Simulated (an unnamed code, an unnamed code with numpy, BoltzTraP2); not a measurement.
# GaP: band edges, effective masses and transport, part 2 of 3

How do electrons and holes move in GaP? Find the band edges, their curvature and the transport coefficients against doping.

unnamed code; DFT LDA, scalar-relativistic, plane waves, PAW.

So far. Step 5 (Band mesh and path): On this path the gap is indirect, 0.65 eV, with the valence top at Γ and the conduction bottom at F. The least direct gap is 1.15 eV. Step 8 (Effective masses): The refined gap is 0.652 eV, 90 meV under the value on the ground-state mesh, which misses an extremum.

### 9. Transport from the interpolated bands

Boltzmann transport with one relaxation time: doping only moves the chemical potential, and τ drops out of the Seebeck and Hall coefficients.

This step: DFT LDA, scalar-relativistic, plane waves, PAW (unnamed code with numpy post-processing).

This step gave:

* hole density-of-states mass at 300 K: 0.895 m_e, all valleys
* electron density-of-states mass at 300 K: 0.696 m_e, all valleys; rough where light
* gap used: 0.6524 eV

Rigid bands, constant relaxation time; rows that the mesh does not resolve are left out; y agrees with x. Transport, by row, the first 40 of 48 rows:

```
T (K)  doping (cm^-3, + holes)  mu - E_VBM (eV)  S x (uV/K)  S z (uV/K)  sigma/tau x (1/(Ω m s))  sigma/tau z (1/(Ω m s))  kappa_e/tau x (W/(m K s))  kappa_e/tau z (W/(m K s))  S² sigma/tau x (W/(m K² s))  S² sigma/tau z (W/(m K² s))  R_H, B along z (cm³/C)  Lorenz number (1e-8 V²/K²)  conductivity mass (m_e)  minority/majority carriers  mean S with tau ~ 1/DOS (uV/K)
  300                 -1.00e21           0.9857       -35.7       -36.9                  5.50e19                  8.70e19                    3.96e14                    6.20e14                      7.01e10                      1.18e11                -0.00444                        2.39                    0.429                    5.90e-19                           -17.4
  300                 -3.00e20           0.8259       -67.9       -74.2                  1.90e19                  2.78e19                    1.32e14                    1.92e14                      8.78e10                      1.53e11                 -0.0175                         2.3                    0.385                    9.50e-16                           -36.8
  300                 -1.00e20           0.7434      -112.4      -122.3                  7.09e18                  9.48e18                    4.75e13                    6.51e13                      8.96e10                      1.42e11                 -0.0559                        2.26                    0.357                    6.90e-14                           -61.4
  300                 -3.00e19           0.6858      -181.3      -193.1                  2.33e18                  2.91e18                    1.48e13                    1.96e13                      7.67e10                      1.09e11                  -0.192                        2.16                    0.335                    2.10e-12                          -119.2
  300                 -1.00e19           0.6479      -261.8      -273.9                  8.10e17                  9.85e17                    4.97e12                    6.48e12                      5.56e10                      7.39e10                  -0.581                         2.1                    0.324                    2.80e-11                            -196
  300                 -3.00e18           0.6132      -359.9        -372                  2.48e17                  2.97e17                    1.49e12                    1.94e12                      3.20e10                      4.11e10                   -1.94                        2.07                     0.32                    3.50e-10                          -292.6
  300                 -1.00e18           0.5837      -452.8        -465                  8.29e16                  9.93e16                    4.97e11                    6.45e11                      1.70e10                      2.15e10                   -5.84                        2.06                    0.319                     3.30e-9                          -385.2
  300                 -1.00e17           0.5237      -650.5      -662.6                  8.31e15                  9.94e15                    4.97e10                    6.45e10                       3.52e9                       4.36e9                   -58.4                        2.06                    0.318                     3.40e-7                          -582.6
  300                  1.00e17           0.1385       698.4       689.9                  9.76e15                  1.97e15                    5.72e10                    1.14e10                       4.76e9                       9.38e8                    81.9                        1.95                    0.393                     3.40e-7                           633.7
  300                  1.00e18           0.0786       500.4       491.9                  9.77e16                  1.97e16                    5.72e11                    1.14e11                      2.45e10                       4.77e9                    8.16                        1.95                    0.393                     3.30e-9                           436.1
  300                  3.00e18           0.0495       406.6       398.2                  2.93e17                  5.90e16                    1.72e12                    3.43e11                      4.85e10                       9.36e9                     2.7                        1.95                    0.393                    3.60e-10                           343.2
  300                  1.00e19           0.0158       305.7       297.5                  9.80e17                  1.96e17                    5.73e12                    1.14e12                      9.16e10                      1.73e10                    0.79                        1.95                    0.392                    2.90e-11                           245.3
  300                  3.00e19          -0.0194       217.8       210.3                  2.96e18                  5.82e17                    1.73e13                    3.46e12                      1.40e11                      2.58e10                   0.247                        1.95                     0.39                    2.50e-12                           165.1
  300                  1.00e20          -0.0722       129.5       126.3                  9.99e18                  1.88e18                    5.96e13                    1.20e13                      1.68e11                      3.00e10                  0.0649                           2                    0.387                    9.80e-14                            92.1
  300                  3.00e20          -0.1533          66        75.3                  2.84e19                  5.34e18                    1.88e14                    4.04e13                      1.24e11                      3.03e10                  0.0186                        2.24                    0.408                    1.40e-15                            34.4
  300                  1.00e21          -0.3034        34.5        60.2                  7.36e19                  2.12e19                    5.25e14                    1.55e14                      8.75e10                      7.67e10                 0.00548                        2.39                    0.502                    1.30e-18                            14.4
  600                 -1.00e21           0.9763       -72.5       -71.8                  5.45e19                  8.53e19                    7.80e14                    1.15e15                      2.87e11                      4.40e11                -0.00443                        2.32                    0.435                    4.40e-10                           -34.7
  600                 -3.00e20           0.8079      -125.6      -133.1                  1.84e19                  2.73e19                    2.40e14                    3.50e14                      2.90e11                      4.84e11                 -0.0171                        2.16                    0.395                     3.80e-8                             -75
  600                 -1.00e20           0.7111      -193.4      -204.8                  6.62e18                  9.30e18                    8.31e13                    1.18e14                      2.47e11                      3.90e11                 -0.0543                         2.1                    0.375                     7.40e-7                          -128.6
  600                 -3.00e19            0.632      -282.8      -296.1                  2.08e18                  2.82e18                    2.56e13                    3.59e13                      1.66e11                      2.47e11                  -0.186                        2.08                    0.364                     1.10e-5                          -210.9
  600                 -1.00e19             0.57      -372.3      -386.4                  7.03e17                  9.45e17                    8.74e12                    1.20e13                      9.75e10                      1.41e11                  -0.561                        2.09                     0.36                     1.10e-4                          -298.3
  600                 -3.00e18           0.5059      -471.6        -488                  2.13e17                  2.84e17                    3.12e12                    3.72e12                      4.73e10                      6.77e10                   -1.86                        2.34                    0.358                      0.0013                          -398.1
  600                 -1.00e18            0.449      -543.7        -578                  7.28e16                  9.61e16                    2.46e12                    1.55e12                      2.15e10                      3.21e10                   -5.26                        4.46                    0.354                       0.012                          -481.6
  600                 -1.00e17           0.3567      -171.7        -615                  1.88e16                  1.75e16                    6.35e12                    2.05e12                       5.54e8                       6.61e9                   -1.68                        44.6                        -                        0.41                          -344.8
  600                  1.00e17            0.311       379.9      -299.2                  2.12e16                  9.92e15                    5.67e12                    3.34e12                       3.06e9                       8.88e8                    18.3                        46.7                        -                        0.41                           141.8
  600                  1.00e18           0.2188       576.1       515.8                  9.71e16                  2.04e16                    2.21e12                    1.85e12                      3.22e10                       5.41e9                    6.42                        4.88                    0.399                       0.012                           506.7
  600                  3.00e18            0.162       494.3       498.4                  2.86e17                  5.74e16                    3.43e12                    1.37e12                      6.98e10                      1.43e10                     2.2                        2.18                    0.404                      0.0013                           435.1
  600                  1.00e19           0.0983       392.7       405.3                  9.50e17                  1.90e17                    1.02e13                    2.91e12                      1.47e11                      3.12e10                   0.658                        1.86                    0.405                     1.20e-4                           335.5
  600                  3.00e19           0.0371         300         315                  2.84e18                  5.68e17                    3.05e13                    8.38e12                      2.56e11                      5.63e10                   0.215                        1.85                    0.406                     1.20e-5                           244.7
  600                  1.00e20          -0.0398       202.4       222.9                  9.34e18                  1.88e18                    1.03e14                    2.88e13                      3.82e11                      9.34e10                  0.0614                        1.91                    0.411                     8.00e-7                             151
  600                  3.00e20          -0.1342       124.3         158                  2.64e19                  5.68e18                    3.17e14                    9.24e13                      4.07e11                      1.42e11                   0.019                        2.07                    0.434                     4.30e-8                            75.7
  600                  1.00e21          -0.2931        67.2       109.6                  7.16e19                  2.23e19                    9.58e14                    3.29e14                      3.24e11                      2.68e11                 0.00571                        2.26                    0.511                    5.90e-10                            33.4
  900                 -1.00e21            0.959      -109.8      -103.8                  5.41e19                  8.26e19                    1.18e15                    1.59e15                      6.52e11                      8.91e11                -0.00446                         2.3                    0.443                     6.10e-7                           -53.1
  900                 -3.00e20           0.7775      -174.4      -178.2                  1.77e19                  2.65e19                    3.53e14                    4.84e14                      5.39e11                      8.41e11                 -0.0166                        2.14                    0.409                     2.10e-5                          -110.7
  900                 -1.00e20           0.6612      -251.7      -259.7                  6.21e18                  9.02e18                    1.22e14                    1.64e14                      3.94e11                      6.08e11                  -0.052                        2.12                    0.394                     2.80e-4                          -180.2
  900                 -3.00e19           0.5559      -342.1      -356.3                  1.92e18                  2.74e18                    4.84e13                    5.25e13                      2.25e11                      3.48e11                  -0.173                        2.52                    0.386                      0.0037                          -269.4
  900                 -1.00e19           0.4694      -387.8      -438.9                  6.92e17                  9.49e17                    4.80e13                    2.61e13                      1.04e11                      1.83e11                  -0.441                        5.82                        -                       0.032                          -336.3
  900                 -3.00e18           0.3926      -239.5      -472.2                  3.30e17                  3.74e17                    8.06e13                    2.99e13                      1.89e10                      8.34e10                  -0.396                        20.5                        -                        0.23                          -293.4
  900                 -1.00e18            0.356       -37.4      -431.5                  2.84e17                  2.52e17                    9.19e13                    3.90e13                       3.97e8                      4.68e10                   0.189                        30.2                        -                        0.59                          -171.4
  900                 -1.00e17           0.3376        80.4      -381.8                  2.84e17                  2.12e17                    9.16e13                    4.47e13                       1.84e9                      3.10e10                   0.558                        32.4                        -                        0.95                           -80.5
```

Mean of the diagonal. Table of Seebeck coefficient by p-type doping:

```
p-type doping (cm^-3)  300 K (μV/K)  600 K (μV/K)  900 K (μV/K)
               1.0e17           696           154         -51.5
               1.0e18           498           556          46.3
               3.0e18           404           496           217
               1.0e19           303           397           386
               3.0e19           215           305           358
               1.0e20           128           209           268
               3.0e20          69.1           136           187
               1.0e21          43.1          81.3           115
```

Table of density of states by energy, zero at the valence-band maximum; read off at these points:

```
energy (eV)  density of states (states/eV/cell)
      -1.50                                2.55
      -1.42                                2.83
      -1.40                                2.77
      -1.30                                2.67
      -1.20                                2.47
      -1.10                                2.12
      -1.00                                1.87
      -0.90                                1.47
      -0.80                                1.13
      -0.70                               0.964
      -0.60                               0.753
      -0.50                               0.666
      -0.40                               0.626
      -0.30                               0.537
      -0.20                               0.299
      -0.10                               0.178
       0.00                               0.011
       0.10                                   0
       0.20                                   0
       0.30                                   0
       0.40                                   0
       0.50                                   0
       0.60                                   0
       0.70                              0.0740
       0.80                               0.212
       0.90                                0.34
       1.00                               0.458
       1.10                               0.573
       1.20                               0.771
       1.30                                1.11
       1.40                                1.32
       1.50                                1.53
       1.60                                1.60
       1.70                                1.71
       1.80                                1.73
       1.90                                1.90
       2.00                                2.13
       2.10                                2.34
```

The hot, lightly doped rows show conduction by both carriers. Its onset is set by the gap, which a semilocal level does not get right.

Settings: bands on 18×18×18 points, 3240 star functions (5 a point), sums on 120×120×120; no shift of the gap.

The thermal density-of-states mass of electrons, 0.70 mₑ, differs from 0.60 mₑ from the curvature and the valley count: higher valleys or non-parabolic bands add states within kT.

Measured cost of this study's runs, whether or not they are used above (unnamed code, LDA, GaP, 4 atoms, cutoff 420 eV), all on 2 threads of Intel Xeon 6975P-C (Granite Rapids), shared host:

| run | k-mesh | dense mesh | runs | wall time |
| --- | --- | --- | --- | --- |
| SCF | 6×6×6 | – | 1 | 0.92 s |
| cell relaxation | 9×9×9 | – | 2 | 4.6 to 16 s each |
| SCF, dense-mesh levels and bands, from a saved state | 9×9×9 | 18×18×18 | 1 | 12 s |
| SCF and states at listed k-points, from a saved state | 9×9×9 | – | 3 | 2.4 to 4.7 s each |

(Part 2 of 3 ends here.)

[Launcher and loader lines and one remark on files are left out of these logs.]

[Logs are printed without paths, hosts, clocks, repeated set-up lines and the standing remarks that a program may print on its own settings, such as how far it seeks lower states.]

[Hosts, paths, dates, database ids (printed as entryN), source tags and the programs' standing remarks are cut or masked in the printed files.]
